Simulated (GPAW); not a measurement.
# Dielectric function and optical constants of GaN

Aim: the dielectric function of GaN, and the optical constants that follow from it. The cell comes from an older database entry, whose edges can differ from later determinations, mostly by under a per cent.

Calculated with GPAW 26.7.0; DFT, PBE, plane-wave PAW (GPAW data sets), scalar-relativistic, RPA, optical limit.

The database entry behind the starting cell differs from later determinations by our own check (about 0.3 % short, ideal inner coordinate), so it need not match the best structure at ambient conditions.

**1. Set-up**

It takes space group P6_3mc (No. 186, hexagonal). Conventional cell: a = 3.180 Å, b = 3.180 Å, c = 5.166 Å, α = 90.00°, β = 90.00°, γ = 120.00°. Ga has 4 N at 1.94 to 1.95 Å nearest. Nearest to N lie 4 Ga at 1.94 to 1.95 Å. Farther neighbours and most contacts between anions are not listed.

As a file:

```cif
data_structure
_symmetry_space_group_name_H-M 'P6_3mc'
_symmetry_Int_Tables_number 186
_cell_length_a 3.1800
_cell_length_b 3.1800
_cell_length_c 5.1660
_cell_angle_alpha 90.000
_cell_angle_beta 90.000
_cell_angle_gamma 120.000
_cell_volume 45.24
loop_
_atom_site_label
_atom_site_type_symbol
_atom_site_symmetry_multiplicity
_atom_site_Wyckoff_symbol
_atom_site_fract_x
_atom_site_fract_y
_atom_site_fract_z
_atom_site_occupancy
Ga1 Ga 2 b 0.66667 0.33333 0.50000 1
N1 N 2 b 0.66667 0.33333 0.87500 1
```

**2. Ground state**

The self-consistent density comes first; it also tells whether there is a gap, which decides the occupations and the need for a Drude term.

This step: DFT, PBE, plane-wave PAW (GPAW data sets), scalar-relativistic, ground state (GPAW 26.7.0).

Input file gs.py:

```python
from ase import Atoms
from ase.dft.bandgap import bandgap
from gpaw import GPAW, PW, FermiDirac

atoms = Atoms(['Ga', 'Ga', 'N', 'N'],
              cell=[[3.179999999980, 0.000000000000, 0.000000000000],
                    [-1.589999999990, 2.753960784017, 0.000000000000],
                    [0.000000000000, 0.000000000000, 5.166000000000]],
              scaled_positions=[[0.666666666667, 0.333333333333, 0.500000000000],
                                [0.333333333333, 0.666666666667, 0.000000000000],
                                [0.666666666667, 0.333333333333, 0.875000000000],
                                [0.333333333333, 0.666666666667, 0.375000000000]],
              pbc=[True, True, True])
atoms.calc = GPAW(mode=PW(500), xc='PBE', kpts={'size': (8, 8, 5), 'gamma': True},
                  occupations=FermiDirac(0.05), maxiter=150, txt='gs.txt')
print('energy (eV)', atoms.get_potential_energy())
print('Fermi level (eV)', atoms.calc.get_fermi_level())
print('valence electrons', atoms.calc.get_number_of_electrons())
print('gap (eV)', bandgap(atoms.calc, output=None)[0])
print('direct gap (eV)', bandgap(atoms.calc, direct=True, output=None)[0])
atoms.calc.write('gs.gpw')
```

Launch:

```bash
$ OMP_NUM_THREADS=1 python gs.py
```

Numbers of over 12 decimals in the logs are rounded to 6 here.

Output:

```text
__  _  _
 | _ |_)|_||  |
 |__||  | ||/\| - 26.7.0

Versions:
  Python: 3.12.14
  ASE:    3.29.0
  Numpy:  2.5.5
  Scipy:  1.18.1
  Libxc:  7.0.0

Input parameters:
  mode=PW(ecut=500.0),
  kpts=MonkhorstPack(size=(8, 8, 5), gamma=True),
  maxiter=150,
  occupations=Occupations(name='fermi-dirac', width=0.05, fixmagmom=False),
  xc=XC(name='PBE')

Diagonalizing LCAO Hamiltonian
Converting LCAO to pw mode

           N

           Ga
        N

        Ga

Atoms  # Å, Bohr magnetons
|   | symbol |         x |        y |        z |    initial magnetic moments |
| 0 |     Ga |  1.590000 | 0.917987 | 2.583000 | ( 0.0000,  0.0000,  0.0000) |
| 1 |     Ga | -0.000000 | 1.835974 | 0.000000 | ( 0.0000,  0.0000,  0.0000) |
| 2 |      N |  1.590000 | 0.917987 | 4.520250 | ( 0.0000,  0.0000,  0.0000) |
| 3 |      N | -0.000000 | 1.835974 | 1.937250 | ( 0.0000,  0.0000,  0.0000) |

Unit cell  # Å
| periodic |         x |        y |        z |  lengths |     angles |
|      yes |  3.180000 | 0.000000 | 0.000000 | 3.180000 |  90.000000 |
|      yes | -1.590000 | 2.753961 | 0.000000 | 3.180000 |  90.000000 |
|      yes |  0.000000 | 0.000000 | 5.166000 | 5.166000 | 120.000000 |

Number of symmetries: 6
Symmetry operations  # r_c * U_cc + t_c -> r_c
|   | kind |            matrix            |
| 0 |  σ   |  1, 1, 0,  0,-1, 0,  0, 0, 1 |
| 1 |  E   |  1, 0, 0,  0, 1, 0,  0, 0, 1 |
| 2 |  C3  |  0, 1, 0, -1,-1, 0,  0, 0, 1 |
| 3 |  σ   |  0,-1, 0, -1, 0, 0,  0, 0, 1 |
| 4 |  σ   | -1, 0, 0,  1, 1, 0,  0, 0, 1 |
| 5 |  C3  | -1,-1, 0,  1, 0, 0,  0, 0, 1 |

BZ-sampling:
  Number of BZ points: 320
  Number of IBZ points: 40

  Monkhorst-Pack size: [8, 8, 5]
  Monkhorst-Pack shift: [0.0625, 0.0625, 0.0]

K-points  # in reciprocal-cell coordinates
|     |                                coordinates |     weight |
|   0 | (  0.00000000,   0.00000000,   0.00000000) | 0.00312500 |
|   1 | (  0.00000000,   0.00000000,   0.20000000) | 0.00625000 |
|   2 | (  0.00000000,   0.00000000,   0.40000000) | 0.00625000 |
|   3 | (  0.12500000,   0.00000000,  -0.40000000) | 0.01875000 |
|   4 | (  0.12500000,   0.00000000,  -0.20000000) | 0.01875000 |
|   5 | (  0.12500000,   0.00000000,   0.00000000) | 0.01875000 |
|   6 | (  0.12500000,   0.00000000,   0.20000000) | 0.01875000 |
|   7 | (  0.12500000,   0.00000000,   0.40000000) | 0.01875000 |
|   8 | (  0.25000000,  -0.12500000,   0.00000000) | 0.01875000 |
|   9 | (  0.25000000,  -0.12500000,   0.20000000) | 0.03750000 |
| ... |                                            |            |
|  39 | (  0.50000000,   0.50000000,   0.40000000) | 0.01875000 |

Plane wave coefficients: 1165
Cutoff: 500.0 eV

Spin-components: 1 (collinear spins)
Bands:           14
Projectors:      20
Spin-degeneracy: 2
Datatype:        complex128

Parallelization:
  kpt:    1
  domain: 1
  band:   1

Density:
  Valence electrons: 16.0
  Components: 1
  Grid points: [18 18 27]
  Charge: 0.0  # |e|

Potential:
  Grid points: [18 18 27]

species:
  Ga:
    name:    Gallium
    id:
    Z:       31.0
    valence: 3
    core:    28
    charge:  0.0  # [|e|]
    compensation charges:
      type: gauss
      rc: 0.37  # [Å]
      lmax: 2
    cutoffs:
      filter: 2.06  # [Å]
      core: 4.17  # [Å]
    projectors
    | kind |    occ | energy [eV] | rcut [Å] |
    |   4s |  2.000 |      -8.945 |    1.164 |
    |   4p |  1.000 |      -2.580 |    1.164 |
    |    s |        |      18.266 |    1.164 |
    |    p |        |      24.631 |    1.164 |
    |    d |        |       0.000 |    1.164 |

    Using partial waves for Ga as LCAO basis

  N:
    name:    Nitrogen
    id:
    Z:       7.0
    valence: 5
    core:    2
    charge:  0.0  # [|e|]
    compensation charges:
      type: gauss
      rc: 0.18  # [Å]
      lmax: 2
    cutoffs:
      filter: 1.11  # [Å]
      core: 0.96  # [Å]
    projectors
    | kind |    occ | energy [eV] | rcut [Å] |
    |   2s |  2.000 |     -18.583 |    0.603 |
    |   2p |  3.000 |      -7.089 |    0.529 |
    |    s |        |       8.629 |    0.603 |
    |    p |        |      20.123 |    0.529 |
    |    d |        |       0.000 |    0.577 |

    Using partial waves for N as LCAO basis

Reference energy: -108732.786066  # eV

eigensolver:
  PPCG
  Converge bands: occupied
  niter=2

density mixing:
  MSR1-Mixer
  Pratt-step length: 0.05
  Maximum mixing coefficient: 0.75
  Old densities: 10
  SVD Regularization: 0.005
  Good broyden scale: 1.0
  Trust region scale: 1.0
  Backstep threshold: 4.0
  History deletion threshold: 6.0
  Fourier metric: weight=20.0, sigma=0.015

occupation numbers:
  Fermi-Dirac:
    width: 0.0500  # eV

poisson solver:
  ecut: 4000.0  # eV

xc functional:
  name: PBE with 2 nearest neighbor stencil

convergence criteria:
- Maximum [total energy] change in last 3 cyles: 0.0005 eV / valence electron
- Maximum integral of absolute [dens]ity change: 0.0001 electrons / valence electron
- Maximum integral of absolute [eigenst]ate change: 4e-08 eV^2 / valence electron
maximum number of iterations: 150

SCF iterations
|iter     |      energy | eigst |  dens |
|iter:   1||  -26.262408 | -0.32 |       |
|iter:   2||  -25.388791 | -1.70 | -0.57 |
|iter:   3||  -22.962132 | -0.35 | -0.63 |
|iter:   4||  -22.959745 | -2.37 | -1.29 |
|iter:   5||  -22.959488c| -3.33 | -1.59 |
|iter:   6||  -22.959576c| -5.00 | -2.83 |
|iter:   7||  -22.959602c| -5.79 | -3.18 |
|iter:   8||  -22.959600c| -6.39 | -3.77 |
|iter:   9||  -22.959600c| -8.13c| -4.46c|

Converged in 9 steps
SCF loop duration: 9.697 s (1.077 s/step)
Energy contributions relative to reference atoms: (reference = -108732.786066)

Energy contributions:
  Kinetic:          65.295865
  Coulomb:         -55.435096
  Zero:              0.000366
  External:          0.000000
  Xc:              -32.820735
  Entropy:          -0.000000
  Spinorbit:         0.000000
  ----------------------------
  Free energy:     -22.959600
  Extrapolated:    -22.959600

dipole moment: (-0.000054, -0.000022, -11.563184)  # |e|*Ang

Fermi level: 7.586
Eigenvalues  # (at kpt = [0.000, 0.000, 0.000])
| band index |      eig [eV] | occ [0-2] |
|          0 |        -9.505 |     2.000 |
|          1 |        -7.144 |     2.000 |
|          2 |        -0.523 |     2.000 |
|          3 |         5.537 |     2.000 |
|          4 |         5.537 |     2.000 |
|          5 |         6.545 |     2.000 |
|          6 |         6.631 |     2.000 |
|          7 |         6.631 |     2.000 |
|          8 |         8.575 |     0.000 |
|          9 |        10.945 |     0.000 |
|         10 |        15.981 |     0.000 |
|         11 |        16.578 |     0.000 |
|         12 |        16.578 |     0.000 |
|         13 |        17.518 |     0.000 |

Gap: 1.943 eV
Transition (v -> c):
  (s=0, k=0, n=7, [0.00, 0.00, 0.00]) -> (s=0, k=0, n=8, [0.00, 0.00, 0.00])
No difference between direct/indirect transitions

--- standard output ---
energy (eV) -22.959600
Fermi level (eV) 7.585693
valence electrons 16.0
gap (eV) 1.943046
direct gap (eV) 1.943046
```

Wall time 11 s (1 thread of Arm Neoverse V2, shared host); peak memory 0.15 GiB.

Read-outs, printed or worked out from the files:

```
energy                 : -22.96 eV
Fermi energy           : 7.586 eV
gap on the k-mesh      : 1.943 eV
direct gap on the mesh : 1.943 eV
electrons              : 16
```

There is a gap, 1.94 eV on this mesh (points off the mesh can give less), so no carriers' term is needed.

**3. Bands for the response**

At the fixed density, many empty bands are solved on the mesh of the response, since the spectrum sums over them.

This step: DFT, PBE, plane-wave PAW (GPAW data sets), scalar-relativistic, bands at fixed density (GPAW 26.7.0).

Input file nscf.py:

```python
from ase.dft.bandgap import bandgap
from gpaw import GPAW, FermiDirac

calc = GPAW('gs.gpw').fixed_density(kpts={'size': (11, 11, 6), 'gamma': True}, nbands=38, convergence={'bands': 32},
                                    occupations=FermiDirac(0.001), txt='nscf.txt')
print('gap (eV)', bandgap(calc, output=None)[0])
print('direct gap (eV)', bandgap(calc, direct=True, output=None)[0])
print('top band over the Fermi level (eV)', min(calc.get_eigenvalues(kpt=k)[31] for k in range(len(calc.get_ibz_k_points()))) - calc.get_fermi_level())
calc.write('full.gpw', mode='all')
```

Launch:

```bash
$ OMP_NUM_THREADS=1 python nscf.py
```

Output:

```text
Diagonalizing LCAO Hamiltonian
Converting LCAO to pw mode
convergence criteria:
- Maximum integral of absolute [eigenst]ate change: 4e-08 eV^2 / valence electron
maximum number of iterations: 150

SCF iterations
|iter     |      energy | eigst |  dens |
|iter:   1||             | +3.16 |       |
|iter:   2||             | +1.43 |       |
|iter:   3||             | +0.17 |       |
|iter:   4||             | -0.90 |       |
|iter:   5||             | -2.28 |       |
|iter:   6||             | -3.51 |       |
|iter:   7||             | -4.69 |       |
|iter:   8||             | -5.80 |       |
|iter:   9||             | -6.98 |       |
|iter:  10||             | -7.56c|       |
SCF steps: 10
  __  _  _
 | _ |_)|_||  |
 |__||  | ||/\| - 26.7.0

Versions:
  Python: 3.12.14
  ASE:    3.29.0
  Numpy:  2.5.5
  Scipy:  1.18.1
  Libxc:  7.0.0

Input parameters:
  mode=PW(ecut=500.0),
  convergence={'bands': 32},
  gpts=array([18, 18, 27]),
  kpts=MonkhorstPack(size=(11, 11, 6), gamma=True),
  maxiter=150,
  nbands=38,
  occupations=Occupations(name='fermi-dirac', width=0.001, fixmagmom=False),
  parallel={},
  xc=XC(name='PBE')

--- standard output ---
gap (eV) 1.943046
direct gap (eV) 1.943046
top band over the Fermi level (eV) 27.469447
```

Elapsed: 58 s, on 1 thread; peak memory 0.22 GiB.

**4. Dielectric function, RPA**

Transitions between filled and empty bands, summed over the zone, give the optical response, so mesh, band count and broadening shape it.

The induced potential is part of this response.

This step: DFT, PBE, plane-wave PAW (GPAW data sets), scalar-relativistic, RPA, optical limit (GPAW 26.7.0).

Input file df.py:

```python
from gpaw.response.df import DielectricFunction

df = DielectricFunction('full.gpw', frequencies={'type': 'nonlinear', 'domega0': 0.03, 'omega2': 8},
                        ecut=60,
                        eta=0.15,
                        nbands=32,
                        txt='df.txt')
for direction in ['x', 'z']:
    df.get_dielectric_function(xc='RPA', direction=direction, filename=f'df_{direction}.csv')
```

Launch:

```bash
$ OMP_NUM_THREADS=1 python df.py
```

Output:

```text
Using integrator: PointIntegrator
NonLinearFrequencyDescriptor(from 0.000 to 46.548 eV, 456 points)
Nonperiodic BCs:  [False False False]
Using integrator: PointIntegrator
NonLinearFrequencyDescriptor(from 0.000 to 46.548 eV, 456 points)
Nonperiodic BCs:  [False False False]

Calculating chi0 body with:
    Ground state adapter containing:
    Number of spins: 1
    Number of kpoints: 726
    Number of irreducible kpoints: 84
    Number of completely occupied states: 8
    Number of partially occupied states: 8

    Linear response parametrization:
    q_c: [0.0, 0.0, 0.0]
    Number of frequency points: 456
    Planewave cutoff: 60.0
    Number of bands: 32
    Number of planewaves: 43
    Broadening (eta): 0.15

Integrating chi0 body.

Symmetries of q_c:
    Direct symmetries (Uq -> q): 6
    Indirect symmetries (TUq -> q): 6
In total 12 allowed symmetries.

84 groups of equivalent kpoints. 88.429752% reduction.

Integral kind: spectral function

Calculating chi0 optical extensions with:
    Ground state adapter containing:
    Number of spins: 1
    Number of kpoints: 726
    Number of irreducible kpoints: 84
    Number of completely occupied states: 8
    Number of partially occupied states: 8

    Linear response parametrization:
    Number of frequency points: 456
    Planewave cutoff: 60.0
    Number of bands: 32
    Number of planewaves: 43
    Broadening (eta): 0.15
Integrating chi0 head and wings.

Symmetries of q_c:
    Direct symmetries (Uq -> q): 6
    Indirect symmetries (TUq -> q): 6
In total 12 allowed symmetries.

84 groups of equivalent kpoints. 88.429752% reduction.

Integral kind: spectral function wings
```

The job ended after 8 s (1 thread; peak memory 0.24 GiB).

This step gave:

* electronic dielectric constant ε∞, mean over x, y and z (by symmetry where fewer were run): 5.588
* main peak of Im epsilon, first axis: 6.523 eV

The Im ε has structure finer than the step of the table below, so its rows give means over 1 eV, whole bins alone (the curve runs from 0 to 21.9 eV). Peaks (eV: height): E ∥ x 6.5: 8.16, 8.1: 6.66, 8.9: 6.24, 11.9: 5.22; E ∥ z 2.8: 2.47, 4.2: 2.90, 6.0: 9.70, 6.7: 8.78, 7.7: 8.24, 11.6: 6.47.

Values under the direct gap are tails of Lorentzian lines. Table of Im ε by photon energy; means over each step:

```csv
photon energy (eV),E ∥ x,E ∥ z
1,0.0693,0.0673
2,0.535,0.545
3,1.47,1.47
4,1.78,2.15
5,2.79,2.92
6,5.68,7.01
7,6.42,6.92
8,6.20,5.78
9,5.40,3.85
10,3.94,3.55
11,4.32,5.49
12,4.82,5.53
13,3.18,2.61
14,2.20,1.93
15,1.56,1.72
16,1.14,1.25
17,0.925,0.788
18,0.598,0.575
19,0.508,0.482
20,0.450,0.474
21,0.380,0.406
```

Re ε against photon energy:

```csv
photon energy (eV),E ∥ x,E ∥ z
0.0,5.53,5.70
0.5,5.57,5.74
1.0,5.70,5.88
1.5,6.01,6.18
2.0,5.84,6.47
2.5,6.71,6.92
3.0,6.11,5.68
3.5,5.65,6.44
4.0,6.62,7.12
4.5,6.03,6.19
5.0,8.09,8.69
5.5,7.09,7.88
6.0,6.73,6.49
6.5,5.19,4.72
7.0,4.14,2.18
7.5,3.07,2.99
8.0,2.19,-1.08
8.5,1.44,0.623
9.0,0.552,1.24
9.5,0.382,1.39
10.0,0.312,1.01
10.5,1.05,2.73
11.0,1.30,1.50
11.5,0.546,0.640
12.0,-0.876,-1.91
12.5,-1.51,-2.70
13.0,-1.53,-1.98
13.5,-1.70,-1.47
14.0,-1.11,-1.14
14.5,-1.48,-1.03
15.0,-1.23,-1.05
15.5,-0.971,-1.01
16.0,-1.02,-1.11
16.5,-0.686,-0.888
17.0,-0.766,-0.854
17.5,-0.674,-0.606
18.0,-0.454,-0.361
18.5,-0.352,-0.390
19.0,-0.265,-0.175
19.5,-0.198,-0.163
20.0,-0.0924,-0.0632
20.5,-0.0640,-0.0415
21.0,0.00157,-0.0358
21.5,0.0515,0.0620
```

The Im ε, E ∥ x has structure finer than the step of the table below, so its rows give means over 1 eV, whole bins alone (the curve runs from 0 to 21.9 eV). Peaks (eV: height): without local fields 6.5: 8.49, 8.1: 7.35, 8.9: 7.21, 11.1: 6.43; with local fields 6.5: 8.16, 8.1: 6.66, 8.9: 6.24, 11.9: 5.22.

Values under the direct gap are tails of Lorentzian lines. The Im ε, E ∥ x by photon energy; means over each step:

```csv
photon energy (eV),without local fields,with local fields
1,0.0706,0.0693
2,0.537,0.535
3,1.48,1.47
4,1.79,1.78
5,2.88,2.79
6,5.94,5.68
7,6.75,6.42
8,6.85,6.20
9,6.27,5.40
10,4.99,3.94
11,5.91,4.32
12,4.94,4.82
13,2.62,3.18
14,1.89,2.20
15,1.29,1.56
16,0.948,1.14
17,0.785,0.925
18,0.512,0.598
19,0.445,0.508
20,0.393,0.450
21,0.338,0.380
```

Values under the direct gap are tails of Lorentzian lines. The loss function −Im 1/ε at q → 0 by energy loss; read off at these points:

```csv
energy loss (eV),E ∥ x,E ∥ z
0,0,0
1,0.00184,0.00174
2,0.0253,0.0229
3,0.0250,0.0351
4,0.0396,0.0349
5,0.0350,0.0310
6,0.0735,0.0715
7,0.114,0.153
8,0.141,0.178
9,0.164,0.223
10,0.265,0.262
11,0.211,0.153
12,0.191,0.155
13,0.265,0.247
14,0.359,0.388
15,0.399,0.417
16,0.490,0.446
17,0.636,0.583
18,1.08,1.27
19,1.57,1.95
20,1.99,2.04
21,2.79,2.61
```

The reflectivity at normal incidence has structure finer than the step of the table below, so its rows give means over 0.5 eV, whole bins alone (the curve runs from 0 to 21.9 eV). Peaks (eV: height): E ∥ x 6.55: 32.5, 9.22: 32.9, 12.83: 42.4, 13.43: 44.4, 14.87: 43.9, 15.93: 44.4, 17.72: 45.9; E ∥ z 6.02: 35.5, 6.76: 35.5, 7.91: 39.3, 12.67: 49.2, 16.23: 46.9, 17.07: 47.6, 18.74: 39.0.

Table of reflectivity at normal incidence by photon energy; means over each step:

```csv
photon energy (eV),E ∥ x (%),E ∥ z (%)
0.5,16.4,16.9
1.0,16.8,17.3
1.5,17.8,18.2
2.0,17.9,18.9
2.5,19.5,20.3
3.0,18.8,18.7
3.5,18.6,20.4
4.0,20.2,21.4
4.5,19.8,20.4
5.0,24.0,24.9
5.5,25.4,27.2
6.0,27.4,33.0
6.5,30.7,31.4
7.0,26.7,29.9
7.5,28.6,31.0
8.0,30.0,35.3
8.5,27.5,23.2
9.0,31.5,23.0
9.5,28.1,20.4
10.0,25.6,20.4
10.5,21.7,19.1
11.0,24.1,29.2
11.5,28.8,32.9
12.0,35.0,41.7
12.5,38.8,47.7
13.0,40.3,46.3
13.5,42.0,41.7
14.0,36.1,37.2
14.5,41.4,35.9
15.0,42.7,37.1
15.5,39.4,38.6
16.0,43.8,43.6
16.5,37.7,44.2
17.0,39.4,46.3
17.5,42.9,45.2
18.0,40.8,38.2
18.5,35.7,37.4
19.0,33.4,31.7
19.5,30.3,27.3
20.0,25.6,23.9
20.5,25.7,23.1
21.0,22.5,23.7
21.5,19.3,19.1
```

From ε follow the optical constants at some laser and lamp lines:

```csv
wavelength (nm),n x,k x,R (%) x,1/α x,n z,k z,R (%) z,1/α z
1550,2.37,0.009,16.6,14 µm,2.41,0.009,17.1,14 µm
633,2.45,0.195,18.0,258 nm,2.57,0.167,19.6,302 nm
532,2.51,0.091,18.5,466 nm,2.54,0.101,18.9,420 nm
450,2.48,0.377,19.0,95 nm,2.66,0.439,21.7,82 nm
405,2.53,0.199,19.0,162 nm,2.44,0.201,17.8,161 nm
248,2.88,0.436,24.4,45 nm,2.98,0.427,25.6,46 nm
193,2.83,1.342,31.2,11 nm,2.68,1.386,30.7,11 nm
```

Below the direct gap, k and the depth come from the tails of the Lorentzian lines, not from transitions.

Rows near the edge hang on the gap, which this functional as a rule makes too small, and phonon-assisted absorption is left out.

At 1064 nm the birefringence n(z) − n(x) is +0.036: the crystal is uniaxial positive at this level.

**5. What came out**

```
electronic dielectric constant ε∞, mean over x, y and z (by symmetry where fewer were run) (RPA) : 5.59
main peak of Im epsilon, first axis                                                              : 6.52 eV
```

At this level (PBE, RPA) GaN has a mean ε∞ = 5.59 and n = 2.37 at 1550 nm (E ∥ x), and Im ε peaks at 6.5 eV (E ∥ x). On the mesh the gap is 1.94 eV and the least direct gap 1.94 eV. Local fields change the static value along x from 5.80 to 5.53 (-5 %). Distinct maxima of Im ε, read by a parabola through the highest points, lie at 6.52 eV (8.2), 7.45 eV (6.7), 8.12 eV (6.7) and 8.89 eV (6.2) for E ∥ x. The static values by axis are 5.53 (x), 5.70 (z). At 1064 nm the birefringence n(z) − n(x) is +0.036: the crystal is uniaxial positive at this level. Excitons and phonon-assisted transitions are missing; PBE gaps are as a rule too small, which pulls the onset down and ε∞ up. The sum runs over mesh points, so small or evenly spaced maxima can still be ripples of the mesh. The mesh misses the corner K of the hexagonal zone, so gaps read from it can be too wide where band edges lie there. Besides steps told in other documents, this task had 1 run with a known fault of program or setting; those not told in a step above aren't shown.

[Machine, clock and banner lines and Python warnings are left out of the logs.]

[Logs are printed without paths, hosts, clocks, repeated set-up lines and the standing remarks that a program may print on its own settings, such as how far it seeks lower states.]

[Hosts, paths, dates, database ids (printed as entryN), source tags and the programs' standing remarks are cut or masked in the printed files.]
